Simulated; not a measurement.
**Magnetic state of CsNiCl3 from several starts**

Does CsNiCl3 prefer parallel or opposed moments?

Method: PBE with U = 6 eV on Ni d; plane-wave spin-polarised DFT, collinear, PAW, self-consistent single point; PAW set soft_1.

### Step 1. The structure

The structure is hexagonal, space group P6_3/mmc (No. 194). Conventional cell: a = 7.118 Å, b = 7.118 Å, c = 5.909 Å, α = 90.00°, β = 90.00°, γ = 120.00°. Nearest to Cs lie 12 Cl at 3.56 to 3.69 Å. Nearest to Ni lie 6 Cl at 2.41 Å. Cl has 2 Ni at 2.41 Å and 4 Cs at 3.56 to 3.69 Å nearest. Farther neighbours and most contacts between anions are not listed.

As a file:

```cif
data_structure
_symmetry_space_group_name_H-M 'P 1'
_symmetry_Int_Tables_number 1
_cell_length_a 7.1185
_cell_length_b 7.1185
_cell_length_c 5.9085
_cell_angle_alpha 90.000
_cell_angle_beta 90.000
_cell_angle_gamma 120.000
_cell_volume 259.29
loop_
_atom_site_label
_atom_site_type_symbol
_atom_site_fract_x
_atom_site_fract_y
_atom_site_fract_z
_atom_site_occupancy
Cs1 Cs 0.33333 0.66667 0.75000 1
Cs2 Cs 0.66667 0.33333 0.25000 1
Ni3 Ni 0.00000 0.00000 0.00000 1
Ni4 Ni 0.00000 0.00000 0.50000 1
Cl5 Cl 0.15432 0.30864 0.25000 1
Cl6 Cl 0.84568 0.15432 0.75000 1
Cl7 Cl 0.69136 0.84568 0.25000 1
Cl8 Cl 0.84568 0.69136 0.75000 1
Cl9 Cl 0.15432 0.84568 0.25000 1
Cl10 Cl 0.30864 0.15432 0.75000 1
```

### Step 2. Order 1, typed as ferro ++

The first start has every moment pointing the same way.

The input, input.yaml:

```yaml
crystal:
  lattice:
    - [7.1185, 0.0, 0.0]
    - [-3.55925, 6.1648018368, 0.0]
    - [0.0, 0.0, 5.9085]
  atoms:
    - { symbol: Cs, position: [0.3333333333, 0.6666666667, 0.75] }
    - { symbol: Cs, position: [0.6666666667, 0.3333333333, 0.25] }
    - { symbol: Ni, position: [0.0, 0.0, 0.0], spin: 2.0 }
    - { symbol: Ni, position: [0.0, 0.0, 0.5], spin: 2.0 }
    - { symbol: Cl, position: [0.15432, 0.30864, 0.25] }
    - { symbol: Cl, position: [0.84568, 0.15432, 0.75] }
    - { symbol: Cl, position: [0.69136, 0.84568, 0.25] }
    - { symbol: Cl, position: [0.84568, 0.69136, 0.75] }
    - { symbol: Cl, position: [0.15432, 0.84568, 0.25] }
    - { symbol: Cl, position: [0.30864, 0.15432, 0.75] }
magnetization:
  spin_polarized: true
kpoints:
  mp_grid: { grid: [4, 4, 4] }
hamiltonian:
  xc: pbe
  hubbard:
    sites: [{ species: Ni, l: d, u_eff: 6.0 }]
    projectors: ortho-atomic
  pseudopotentials: { kind: paw, paw: { folder: soft_1 } }
scf:
  occupations: { method: fermi_dirac, width: 0.05 }
checkpoint:
  write: ground.run
  compress: false
  write_wavefunctions: false
  write_every: 100000
```

On the command line:

```sh
> dft run input.yaml --threads 4 --pin off --max-ram 15360MiB --backend cpu --events-out ev --progress --plain --runs-dir out
```

Numbers of over 12 decimals in the logs are rounded to 6 here.

Log:

```text
Engine: dft, aarch64-unknown-linux-gnu
Pseudopotentials: kind: paw
Pseudopotential: Cs, paw, valence charge 9, recommended cutoff 420 eV (normal), soft_1/Cs.paw
Pseudopotential: Ni, paw, valence charge 18, recommended cutoff 420 eV (normal), soft_1/Ni.paw
Pseudopotential: Cl, paw, valence charge 7, recommended cutoff 420 eV (normal), soft_1/Cl.paw
Functional definition: PBE
  parameter kappa = 0.804
  parameter beta = 0.066725
  exchange = pbe_x(kappa = kappa, mu = beta*pi^2/3)
  correlation = pbe_c(beta = beta)
Crystal: 10 atoms, lattice volume = 259.289 Å³
Basis set: ecut = 420 eV, 5017 PW (Γ)
Bands: 60, of which v1, the nominal top of the filled ones, is band 48 counted from 1 (47 counted from 0)
Symmetry: 24 space group operations
Space group: P63/mmc (ITA 194), of the structure as read, at distance tolerance 6.4e-5 Å
Magnetic group: BNS 194.263 (UNI 1493), of the structure as read, at distance tolerance 6.4e-5 Å
k-points: 12 of 64
Non-local potential: Cs, projectors of the file, l = 0: 3, l = 1: 2, l = 2: 2, l = 3: 2
Non-local potential: Ni, projectors of the file, l = 0: 3, l = 1: 2, l = 2: 3, l = 3: 1
Non-local potential: Cl, projectors of the file, l = 0: 2, l = 1: 2, l = 2: 1
PAW form: soft (Blöchl's): semilocal exchange-correlation on the pseudo side does not see the compensation charge
PAW one-centre angular grid: Cs, 194 points (default); XC on 64 Gauss nodes
PAW one-centre angular grid: Ni, 590 points (default); XC on 64 Gauss nodes
PAW one-centre angular grid: Cl, 110 points (default); XC on 64 Gauss nodes
Initial density: superposition of atomic densities (chi_scale 0.1, normalization cell, long waves kept (reshape's long-wave potential 0.01 eV rms))
Starting moments: Σ|m| = 4 μB on 2 of 10 sites
Initial wavefunctions: pseudopotential atomic-orbital guess
Functional: x = pbe(κ = 0.804, μ = 0.219515), c = pbe(β = 0.066725)
SCF iter   1: F=—  HF=-29519.555261 eV  |F-HF|=—  |Δ(HF+E_count)|=         —  Δρ=1.81e-1 (↑3.66e-2 ↓1.81e-1)  dr2=1.08e2  dr2_m=1.33e1  M=1.811 μB ∫|m|=1.846 μB  β_m=0.30  ethr=3.10e-3  ⟨swp⟩=8.9  Hψ=6412  notcnv=0  defer=2
preconditioner: auto → Kerker (q_TF=auto, 2.312 Å⁻¹)  [metal: Δε(μ)=0.018 eV  Ē_g=11.401 eV  σ=0.050 eV  W_gap=0.09  n_scr=58 (ndim 8)  ℏωp=20.1 eV  f_vac=0.009  D(μ)=18.12/eV (n_scr^D=192)]
spin=Collinear: Kerker preconditioning applied to the charge; magnetization (m = ρ↑ − ρ↓) channel mixes plain (no charge-response kernel on spin).
SCF iter   2: F=—  HF=-29505.933732 eV  |F-HF|=—  |Δ(HF+E_count)|=    1.36e1  Δρ=3.24e-2 (↑2.15e-2 ↓3.24e-2)  dr2=3.75e0  dr2_m=3.21e-1  M=3.999 μB ∫|m|=4.063 μB  β_m=0.30  ethr=3.10e-3  ⟨swp⟩=3.9  Hψ=3935  notcnv=0  defer=75
preconditioner: auto → Resta (q_TF=auto, 2.312 Å⁻¹)  ε∞=4.7  [insulator: Δε(μ)=0.621 eV  Ē_g=10.515 eV  σ=0.050 eV  W_gap=1.00  n_scr=58 (ndim 8)  ℏωp=20.1 eV  f_vac=0.010  D(μ)=0.02/eV (n_scr^D=0)  ε∞_Penn≈4.7]
spin=Collinear: Resta preconditioning applied to the charge; magnetization (m = ρ↑ − ρ↓) channel mixes plain (no charge-response kernel on spin).
SCF iter   3: F=—  HF=-29505.773168 eV  |F-HF|=—  |Δ(HF+E_count)|=   1.61e-1  Δρ=2.04e-2 (↑9.32e-3 ↓2.04e-2)  dr2=1.62e0  dr2_m=1.92e-1  M=4.000 μB ∫|m|=4.070 μB  β_m=1.00  ethr=3.10e-3  ⟨swp⟩=2.8  Hψ=3059  notcnv=0  defer=66
SCF iter   4: F=—  HF=-29506.234841 eV  |F-HF|=—  |Δ(HF+E_count)|=   4.62e-1  Δρ=1.22e-2 (↑5.64e-3 ↓1.22e-2)  dr2=4.21e-1  dr2_m=1.38e-1  M=4.000 μB ∫|m|=4.156 μB  β_m=1.00  ethr=1.69e-3  ⟨swp⟩=3.3  Hψ=3082  notcnv=0  defer=64
SCF iter   5: F=—  HF=-29506.973916 eV  |F-HF|=—  |Δ(HF+E_count)|=   7.39e-1  Δρ=1.24e-2 (↑3.24e-3 ↓1.24e-2)  dr2=7.04e-1  dr2_m=5.47e-2  M=4.000 μB ∫|m|=4.161 μB  β_m=1.00  ethr=4.38e-4  ⟨swp⟩=3.5  Hψ=3272  notcnv=0  defer=70
SCF iter   6: F=—  HF=-29507.327944 eV  |F-HF|=—  |Δ(HF+E_count)|=   3.54e-1  Δρ=3.13e-3 (↑2.57e-3 ↓3.13e-3)  dr2=1.32e-1  dr2_m=3.83e-4  M=4.000 μB ∫|m|=4.138 μB  β_m=1.00  ethr=4.38e-4  ⟨swp⟩=3.1  Hψ=2350  notcnv=0  defer=70
SCF iter   7: F=—  HF=-29507.710305 eV  |F-HF|=—  |Δ(HF+E_count)|=   3.82e-1  Δρ=1.37e-2 (↑6.24e-3 ↓1.37e-2)  dr2=8.55e-1  dr2_m=3.55e-2  M=4.000 μB ∫|m|=4.120 μB  β_m=0.30  ethr=1.37e-4  ⟨swp⟩=3.6  Hψ=3258  notcnv=0  defer=116
SCF iter   8: F=—  HF=-29507.715225 eV  |F-HF|=—  |Δ(HF+E_count)|=   4.92e-3  Δρ=1.95e-3 (↑1.93e-3 ↓1.95e-3)  dr2=5.28e-3  dr2_m=8.16e-3  M=4.000 μB ∫|m|=4.129 μB  β_m=1.00  ethr=1.37e-4  ⟨swp⟩=3.0  Hψ=2956  notcnv=0  defer=79
SCF iter   9: F=—  HF=-29507.817622 eV  |F-HF|=—  |Δ(HF+E_count)|=   1.02e-1  Δρ=1.84e-3 (↑3.95e-4 ↓1.84e-3)  dr2=1.02e-2  dr2_m=2.45e-3  M=4.000 μB ∫|m|=4.123 μB  β_m=1.00  ethr=5.50e-6  ⟨swp⟩=2.0  Hψ=2033  notcnv=0  defer=79
SCF iter  10: F=—  HF=-29507.884397 eV  |F-HF|=—  |Δ(HF+E_count)|=   6.68e-2  Δρ=1.81e-3 (↑3.56e-4 ↓1.81e-3)  dr2=1.36e-2  dr2_m=1.40e-3  M=4.000 μB ∫|m|=4.118 μB  β_m=1.00  ethr=5.50e-6  ⟨swp⟩=2.2  Hψ=2164  notcnv=0  defer=79
[...]
spin-set hold released at iteration 11 (site moments contracting): the magnetisation degrees of freedom join the quasi-Newton model from the next iteration; the mixer history was flushed
[...]
SCF iter  15: F=—  HF=-29507.988372 eV  |F-HF|=—  |Δ(HF+E_count)|=   1.65e-3  Δρ=1.42e-4 (↑1.42e-4 ↓6.95e-5)  dr2=3.29e-5  dr2_m=1.23e-5  M=4.000 μB ∫|m|=4.107 μB  β_m=0.88  ethr=2.91e-6  ⟨swp⟩=2.0  Hψ=2856  notcnv=0  defer=132
SCF iter  16: F=—  HF=-29507.988392 eV  |F-HF|=—  |Δ(HF+E_count)|=   2.05e-5  Δρ=6.19e-5 (↑2.39e-5 ↓6.19e-5)  dr2=1.32e-5  dr2_m=1.01e-6  M=4.000 μB ∫|m|=4.106 μB  β_m=0.94  ethr=3.43e-8  ⟨swp⟩=2.0  Hψ=2400  notcnv=0  defer=132
SCF iter  17: F=—  HF=-29507.988391 eV  |F-HF|=—  |Δ(HF+E_count)|=   1.35e-6  Δρ=1.35e-5 (↑5.66e-6 ↓1.35e-5)  dr2=5.01e-7  dr2_m=7.42e-8  M=4.000 μB ∫|m|=4.106 μB  β_m=0.97  ethr=1.37e-8  ⟨swp⟩=2.0  Hψ=1919  notcnv=0  defer=132
SCF iter  18: F=—  HF=-29507.988391 eV  |F-HF|=—  |Δ(HF+E_count)|=   3.82e-7  Δρ=6.11e-6 (↑1.75e-6 ↓6.11e-6)  dr2=6.35e-8  dr2_m=2.14e-8  M=4.000 μB ∫|m|=4.106 μB  β_m=0.98  ethr=1.04e-10  ⟨swp⟩=2.0  Hψ=4228  notcnv=0
SCF iter  19: F=-29507.988391 eV  HF=-29507.988391 eV  |F-HF|=3.45e-8  |Δ(HF+E_count)|=   2.22e-7  Δρ=3.60e-6 (↑1.77e-6 ↓3.60e-6)  dr2=6.64e-8  dr2_m=3.32e-9  M=4.000 μB ∫|m|=4.106 μB  ethr=6.62e-11  ⟨swp⟩=3.0  Hψ=3840  notcnv=0
SCF 1 converged in 19 iterations: F = -29507.988391 eV  dr2 = 6.64e-8
  greatest PAW one-centre occupation: 1.001 electrons in one spin orbital (limit 2), on the Ni atom at site 3 (counted from 0), in its partial waves of l = 1
Symmetry: 12 space group operations
Initial density: read from a saved state, or passed on in memory by an earlier SCF of this step, an earlier step, the calling program or the single point that the run made first
Starting moments: Σ|m| = 4 μB on 2 of 10 sites; this step starts from the density that it was given
Initial wavefunctions: those read from a saved state, or passed on in memory by an earlier step or the calling program
iter 1 solved again at ethr=6.93e-11 eV; its pass at ethr=1.04e-6 eV (dr2=6.65e-8 eV) is discarded
SCF iter   1: F=—  HF=-29507.988391 eV  |F-HF|=—  |Δ(HF+E_count)|=         —  Δρ=3.59e-6 (↑1.77e-6 ↓3.59e-6)  dr2=6.66e-8  dr2_m=3.30e-9  M=4.000 μB ∫|m|=4.106 μB  ethr=6.93e-11  ⟨swp⟩=1.0  Hψ=7512  notcnv=0
preconditioner: auto → Resta (q_TF=auto, 2.312 Å⁻¹)  ε∞=3.8  [insulator: Δε(μ)=2.834 eV  Ē_g=12.235 eV  σ=0.050 eV  W_gap=1.00  n_scr=58 (ndim 8)  ℏωp=20.6 eV  f_vac=0.048  D(μ)=0.00/eV (n_scr^D=0)  ε∞_Penn≈3.8]
spin=Collinear: Resta preconditioning applied to the charge; magnetization (m = ρ↑ − ρ↓) channel mixes plain (no charge-response kernel on spin).
SCF iter   2: F=—  HF=-29507.981980 eV  |F-HF|=—  |Δ(HF+E_count)|=   6.41e-3  Δρ=7.56e-4 (↑2.96e-4 ↓7.56e-4)  dr2=2.54e-3  dr2_m=1.36e-4  M=4.000 μB ∫|m|=4.105 μB  ethr=1.04e-6  ⟨swp⟩=1.0  Hψ=5144  notcnv=0
SCF iter   3: F=—  HF=-29507.988427 eV  |F-HF|=—  |Δ(HF+E_count)|=   6.45e-3  Δρ=1.84e-4 (↑1.62e-4 ↓1.84e-4)  dr2=2.59e-4  dr2_m=2.16e-6  M=4.000 μB ∫|m|=4.106 μB  ethr=1.04e-6  ⟨swp⟩=1.4  Hψ=3883  notcnv=0
SCF iter   4: F=—  HF=-29507.988390 eV  |F-HF|=—  |Δ(HF+E_count)|=   3.71e-5  Δρ=1.20e-5 (↑7.18e-6 ↓1.20e-5)  dr2=1.05e-6  dr2_m=3.20e-8  M=4.000 μB ∫|m|=4.106 μB  ethr=3.35e-7  ⟨swp⟩=1.0  Hψ=2976  notcnv=0
an SCF along what the orbitals of the run's state read of its open shells (or to have them read: on a GPU, or by another smearing), with 12 of the crystal's symmetry operations given up, reached no lower state that the run goes on to. This is no proof of a minimum
SCF converged after 19 iterations
Magnetization: 4.0000 μB (50.0000 up, 46.0000 down)
Absolute magnetization: 4.0975 μB (∫|ρ↑−ρ↓|, with the PAW one-centre terms)
Spin contamination: 0.0047 ħ² per cell (⟨S²⟩ above its minimum at these occupations)
Per-site moments (μB) at R_I (Å): [(0.00380157, 1.469533), (0.00380157, 1.469533), (1.668440, 0.993618), (1.668440, 0.993618), (0.081245, 0.993618), (0.081245, 0.993618), (0.081245, 0.993618), (0.081245, 0.993618), (0.081245, 0.993618), (0.081245, 0.993618)]
Free energy (F): -29507.988391 eV
Harris-Foulkes:  -29507.988391 eV  (|F-HF|=3.45e-8)
Internal energy: -29507.988391 eV  (E = F + TS)
E sigma→0 (E₀):  -29507.988391 eV
Fermi energy:    5.326180 eV
--- Per-component energies (eV) ---
  E_band       = -1242.858317
  E_kinetic    = 1870.626119
  E_local      = -13859.271780  (includes V_loc(G=0)·N_el)
  E_nonlocal   = 6.724144
  E_hartree    = 6636.139031
  E_xc         = -1228.568018
  E_vxc        = -1263.821462  (∫ρ·V_xc dr)
  E_hubbard    = 1.984401  (on-site DFT+U / exact-exchange correction)
  E_vhub       = -46.176634  (the Hubbard potential's part of the band-sum identity)
  E_paw        = -17387.671025  (= ΣΔE_a)
  E_vpaw       = -1223.181524  (= ΣTr[D̂ρ^β])
  E_aug_tail   = 0.002591  (compensation charges beyond the density's cutoff)
  E_ewald      = -5547.953853
  E_smearing   = -0.000000  (= −TS)
  E_closure    = 0.000000  (closes the sum)
  Σ components = -29507.988391   (vs F -29507.988391, Δ=0.00e0)
Occupation matrices written to <dir>
```

Elapsed: 33 s, on 4 threads of Arm Neoverse V1, shared host; peak memory 1.3 GiB; 2.1 min of CPU time.

Site moment by atom:

```tsv
atom	site moment (μB)
Cs1	0.00
Cs2	0.00
Ni3	1.67
Ni4	1.67
Cl5	0.08
Cl6	0.08
Cl7	0.08
Cl8	0.08
Cl9	0.08
Cl10	0.08
```

The run ends ferromagnetic, with moments up to 1.67 μB.

(Continued in part 2 of 2.)

[Logs and program files are shortened in this print: banners, set-up blocks, solver, clock and traceback lines can be left out without a mark of their own.]

[Logs are printed without paths, hosts, clocks, repeated set-up lines and the standing remarks that a program may print on its own settings, such as how far it seeks lower states.]

[Hosts, paths, dates, database ids (printed as entryN), source tags and the programs' standing remarks are cut or masked in the printed files.]

[Where a cell is said to come from a database of computed structures, the database is the Materials Project.]
